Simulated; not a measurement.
The system is FeAs (Westerveldite), space group Pnma.

```yaml
crystal:
  lattice:
    - [5.43900, 0.00000, 0.00000]
    - [0.00000, 3.37300, 0.00000]
    - [0.00000, 0.00000, 6.02800]
  atoms:
    - { symbol: Fe, position: [0.99000, 0.75000, 0.19000] }
    - { symbol: Fe, position: [0.01000, 0.25000, 0.81000] }
    - { symbol: Fe, position: [0.51000, 0.25000, 0.69000] }
    - { symbol: Fe, position: [0.49000, 0.75000, 0.31000] }
    - { symbol: As, position: [0.80000, 0.75000, 0.58000] }
    - { symbol: As, position: [0.20000, 0.25000, 0.42000] }
    - { symbol: As, position: [0.70000, 0.25000, 0.08000] }
    - { symbol: As, position: [0.30000, 0.75000, 0.92000] }
```

Method: PBE; plane-wave spin-polarised DFT, collinear, default PAW files, self-consistent single point. Run with cutoff 420 eV, 8×12×6 k-mesh, Fermi-Dirac occupations, smearing width 0.05 eV, initial order ferro ++++, supercell matrix ([1, 0, 0], [0, 1, 0], [0, 0, 1]), start orbitals atoms, starting moments 2.8 2.8 2.8 2.8 0 0 0 0 μB. The run is spin-polarised. Functional: PBE. The cell is a database entry; whether it is the phase that this substance takes at low temperature was not checked, so the results belong to this structure alone.

The database entry behind the starting cell differs from later determinations by our own check (old inner coordinates), so it need not match the best structure at ambient conditions.

In doubt: warnings of the run leave room for a lower electronic state, so energies may not be the lowest and differences between runs may mislead.

**Question.** Give the site moment at this level of theory.

The site moments add up to 2.88 μB, near the cell's 2.82 μB; the space between the atoms is polarised against them. Symmetry leaves 2 kinds of site among the 8 atoms, and equivalent atoms carry values of equal size. Of the site moment by atom, the largest in size is 0.754 μB, on Fe1.

Site moment by atom:

```tsv
atom	site moment (μB)
Fe1	0.754
Fe2	0.754
Fe3	0.754
Fe4	0.754
As5	-0.033
As6	-0.033
As7	-0.033
As8	-0.033
```

Run time: 39 s on 4 threads of Intel Xeon 6975P-C (Granite Rapids), shared host (SCF, PBE, spin-polarised, FeAs, 8 atoms, k-mesh 8×12×6, cutoff 420 eV).

[Logs and program files are shortened in this print: banners, set-up blocks, solver, clock and traceback lines can be left out without a mark of their own.]

[Logs are printed without paths, hosts, clocks, repeated set-up lines and the standing remarks that a program may print on its own settings, such as how far it seeks lower states.]

[Hosts, paths, dates, database ids (printed as entryN), source tags and the programs' standing remarks are cut or masked in the printed files.]

[Where a cell is said to come from a database of computed structures, the database is the Materials Project.]
